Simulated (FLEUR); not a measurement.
# FeAgO2: energy against a fixed spin moment, part 2 of 2

Wanted: E(M) for FeAgO2, with its minima.

FLEUR MaX-R8.1; PBE; all-electron FLAPW, Dirac cores, scalar-relativistic bands.

So far, magnetization (μB): step 2 (the free run) 4.53; step 4 (with continued, fixed moment 4.59 μB a cell) 4.59.

### 5. Moment fixed at 3.825 μB

inp.xml reads:

```
<?xml version="1.0" encoding="UTF-8" standalone="no"?>
<fleurInput fleurInputVersion="0.39">
   <comment>
      FeAgO2
   </comment>
   <calculationSetup>
      <cutoffs Kmax="4.4" Gmax="13.2" GmaxXC="13.2" numbands="0"/>
      <scfLoop itmax="90" minDistance="0.00002" maxIterBroyd="15" imix="Anderson" alpha="0.05" precondParam="0.0" spinf="2.0" sdNocoIR="T"/>
      <coreElectrons ctail="T" frcor="F" kcrel="0" coretail_lmax="0"/>
      <xcFunctional name="pbe" relativisticCorrections="F"/>
      <magnetism jspins="2" fixed_moment="3.825"/>
      <soc l_soc="F" theta="0.0" phi="0.0" spav="F"/>
      <expertModes spex="0" secvar="F"/>
      <geometryOptimization l_f="F" forcealpha="1.0" forcemix="BFGS" epsdisp="0.00001" epsforce="0.00001"/>
      <ldaU l_linMix="F" mixParam="0.05" spinf="1.0"/>
   </calculationSetup>
   <cell>
      <bzIntegration valenceElectrons="45.0" mode="hist" fermiSmearingEnergy="0.00293995">
         <kPointListSelection listName="default-1"/>
         <xi:include xmlns:xi="http://www.w3.org/2001/XInclude" href="kpts.xml"> </xi:include>
      </bzIntegration>
      <xi:include xmlns:xi="http://www.w3.org/2001/XInclude" href="sym.xml"> </xi:include>
      <bulkLattice scale="1.0">
         <bravaisMatrix>
            <row-1>    2.8715333326170325     1.6578805425142364    11.7100028855009892</row-1>
            <row-2>   -2.8715333326170325     1.6578805425142364    11.7100028855009892</row-2>
            <row-3>    0.0000000000000000    -3.3157610851985480    11.7100028854820923</row-3>
         </bravaisMatrix>
      </bulkLattice>
   </cell>
   <atomSpecies>
      <species name="Iron (Fe) 4.001" element="Fe" atomicNumber="26">
         <mtSphere radius="2.4" gridPoints="793" logIncrement="0.015"/>
         <atomicCutoffs lmax="10" lnonsphr="8"/>
         <electronConfig flipSpins="F">
            <coreConfig>(1s1/2) (2s1/2) (2p1/2) (2p3/2)</coreConfig>
            <valenceConfig>(3s1/2) (3p1/2) (3p3/2) (4s1/2) (3d3/2) (3d5/2)</valenceConfig>
            <stateOccupation state="(3d3/2)" spinUp="2.0" spinDown="0.4"/>
            <stateOccupation state="(3d5/2)" spinUp="3.0" spinDown="0.6"/>
         </electronConfig>
         <energyParameters s="4" p="4" d="3" f="4"/>
         <lo type="SCLO" l="0" n="3" eDeriv="0"/>
         <lo type="SCLO" l="1" n="3" eDeriv="0"/>
      </species>
      <species name="Silver (Ag)" element="Ag" atomicNumber="47">
         <mtSphere radius="2.45" gridPoints="811" logIncrement="0.016"/>
         <atomicCutoffs lmax="10" lnonsphr="8"/>
         <electronConfig flipSpins="F">
            <coreConfig>(1s1/2) (2s1/2) (2p1/2) (2p3/2) (3s1/2) (3p1/2) (3p3/2) (4s1/2) (3d3/2) (3d5/2)</coreConfig>
            <valenceConfig>(4p1/2) (4p3/2) (5s1/2) (4d3/2) (4d5/2)</valenceConfig>
            <stateOccupation state="(5s1/2)" spinUp="0.500000" spinDown="0.500000"/>
         </electronConfig>
         <energyParameters s="5" p="5" d="4" f="4"/>
         <lo type="SCLO" l="1" n="4" eDeriv="0"/>
      </species>
      <species name="Oxygen (O)" element="O" atomicNumber="8">
         <mtSphere radius="1.35" gridPoints="447" logIncrement="0.023"/>
         <atomicCutoffs lmax="6" lnonsphr="4"/>
         <electronConfig flipSpins="F">
            <coreConfig>(1s1/2)</coreConfig>
            <valenceConfig>(2s1/2) (2p1/2) (2p3/2)</valenceConfig>
            <stateOccupation state="(2p1/2)" spinUp="0.666667" spinDown="0.666667"/>
            <stateOccupation state="(2p3/2)" spinUp="1.333333" spinDown="1.333333"/>
         </electronConfig>
         <energyParameters s="2" p="2" d="3" f="4"/>
      </species>
   </atomSpecies>
   <atomGroups>
      <atomGroup species="Iron (Fe) 4.001">
         <relPos label="                   1">1.000/2.000 1.000/2.000 1.000/2.000</relPos>
         <force calculate="T" relaxXYZ="TTT"/>
      </atomGroup>
      <atomGroup species="Silver (Ag)">
         <relPos label="                   2">.0000000000 .0000000000 .0000000000</relPos>
         <force calculate="T" relaxXYZ="TTT"/>
      </atomGroup>
      <atomGroup species="Oxygen (O)">
         <relPos label="                   3">.1112000000 .1112000000 .1112000000</relPos>
         <relPos label="                   4">-.1112000000 -.1112000000 -.1112000000</relPos>
         <force calculate="T" relaxXYZ="TTT"/>
      </atomGroup>
   </atomGroups>
   <output dos="F" band="F" slice="F">
      <bandDOS minEnergy="-.5*Htr" maxEnergy="0.5*Htr" sigma="0.015" storeEVData="T"/>
      <plotting iplot="0" polar="F">
         <plot TwoD="T" vec1="  1.0  0.0  0.0" vec2="  0.0  1.0  0.0" vec3="  0.0  0.0  1.0" zero="  0.0  0.0  0.0" file="plot"/>
      </plotting>
      <moessbauerParams electricFieldGradient="F" isomerShift="F" coreHyperfine="F" valenceHyperfine="F"/>
   </output>
</fleurInput>
```

Run with:

```bash
$ OMP_NUM_THREADS=1 mpirun -n 4 fleur_MPI > fleur.log
```

What it wrote:

```text
[banner, memory and clock lines left out]
Welcome to FLEUR        (www.flapw.de)
      MaX-Release 8.1          (www.max-centre.eu)

 ========== k-point set info ==========
 Selected k-point list: default-1
 k-point list type: mesh
 0 x 0 x 0
 Number of k points: 68

 [... set-up left out ...]
 Iteration:     1   Distance:       7.99236067 me/bohr^3
 Iteration:     2   Distance:       7.52774884 me/bohr^3
 Iteration:     3   Distance:       5.79530438 me/bohr^3
 Iteration:     4   Distance:       1.85259458 me/bohr^3
 Iteration:     5   Distance:       1.13096213 me/bohr^3
[...]
<sumOfEigenvalues value="    -3994.9208304083">
               <coreElectrons value="-3969.7371457521"/>
               <valenceElectrons value="-25.1836846563"/>
            </sumOfEigenvalues>
         [... left out ...]
            <freeEnergy value="-6740.5657676399"/>
            <extrapolationTo0K value="-6740.5639954004"/>
         </totalEnergy>
         <densityConvergence units="me/bohr^3">
            <chargeDensity spin="1" distance="0.0000061259"/>
            <chargeDensity spin="2" distance="0.0000102242"/>
            <overallChargeDensity distance="0.0000108461"/>
            <spinDensity distance="0.0000129028"/>
         </densityConvergence>
      </iteration>
```

Wall time 2.6 min (4 MPI ranks of Arm Neoverse V1, shared host); peak memory 0.35 GiB.

Read from the output:

* magnetization: 3.825 μB

Its energy lies +32.0 meV a cell from the free run's.

### 6. Moment fixed at 5.355 μB

Changes to inp.xml since step 5:

```diff
@@ -10,3 +10,3 @@
       <xcFunctional name="pbe" relativisticCorrections="F"/>
-      <magnetism jspins="2" fixed_moment="3.825"/>
+      <magnetism jspins="2" fixed_moment="5.355"/>
       <soc l_soc="F" theta="0.0" phi="0.0" spav="F"/>
```

What it wrote:

```text
[banner, memory and clock lines left out]
Welcome to FLEUR        (www.flapw.de)
      MaX-Release 8.1          (www.max-centre.eu)

 ========== k-point set info ==========
 Selected k-point list: default-1
 k-point list type: mesh
 0 x 0 x 0
 Number of k points: 68

 [... set-up left out ...]
 Iteration:     1   Distance:       6.88866939 me/bohr^3
 Iteration:     2   Distance:       6.47891028 me/bohr^3
 Iteration:     3   Distance:       4.20688209 me/bohr^3
 Iteration:     4   Distance:       2.02334325 me/bohr^3
 Iteration:     5   Distance:       0.88268759 me/bohr^3
[...]
<sumOfEigenvalues value="    -3995.2935451705">
               <coreElectrons value="-3969.9091244580"/>
               <valenceElectrons value="-25.3844207125"/>
            </sumOfEigenvalues>
         [... left out ...]
            <freeEnergy value="-6740.5466408153"/>
            <extrapolationTo0K value="-6740.5461624988"/>
         </totalEnergy>
         <densityConvergence units="me/bohr^3">
            <chargeDensity spin="1" distance="0.0000029913"/>
            <chargeDensity spin="2" distance="0.0000027127"/>
            <overallChargeDensity distance="0.0000031598"/>
            <spinDensity distance="0.0000047569"/>
         </densityConvergence>
      </iteration>
```

The job ended after 2 min (4 MPI ranks; peak memory 0.35 GiB; 7.9 min of CPU time).

Numbers from this step:

```
magnetization : 5.355 μB
```

Its energy lies +552.5 meV a cell from the free run's.

### 7. E(M)

The other moments were run in the same way.

Energy over the lowest against total spin moment:

| total spin moment (μB a cell) | energy over the lowest (meV a cell) |
| --- | --- |
| 0.00 | 328 |
| 0.77 | 214 |
| 1.53 | 152 |
| 2.29 | 149 |
| 3.06 | 95.4 |
| 3.83 | 32.0 |
| 4.53 | 0 |
| 4.59 | 0.533 |
| 5.36 | 552 |
| 6.12 | 1949 |

The moment, largest sphere moment by total spin moment:

| total spin moment (μB a cell) | moment, largest sphere moment (μB) |
| --- | --- |
| 0.00 | 0 |
| 0.77 | 0.809 |
| 1.53 | 1.56 |
| 2.29 | 2.27 |
| 3.06 | 2.90 |
| 3.83 | 3.43 |
| 4.53 | 3.84 |
| 4.59 | 3.87 |
| 5.36 | 4.10 |
| 6.12 | 4.14 |

### 8. Outcome

- moment of the free run: 4.53 μB a cell
- moment of the lowest point: 4.53 μB a cell
- energy of the spinless run: 328 meV a cell over the lowest

What this shows: The lowest point lies 328 meV a cell under the spinless run, in free energy at a smearing of 0.08 eV. The point at zero is the spinless run. Opposed orders, which also have no total moment, were not run.

[Logs and program files are shortened in this print: banners, set-up blocks, solver, clock and traceback lines can be left out without a mark of their own.]

[Logs are printed without paths, hosts, clocks, repeated set-up lines and the standing remarks that a program may print on its own settings, such as how far it seeks lower states.]

[Hosts, paths, dates, database ids (printed as entryN), source tags and the programs' standing remarks are cut or masked in the printed files.]

[Where a cell is said to come from a database of computed structures, the database is the Materials Project.]
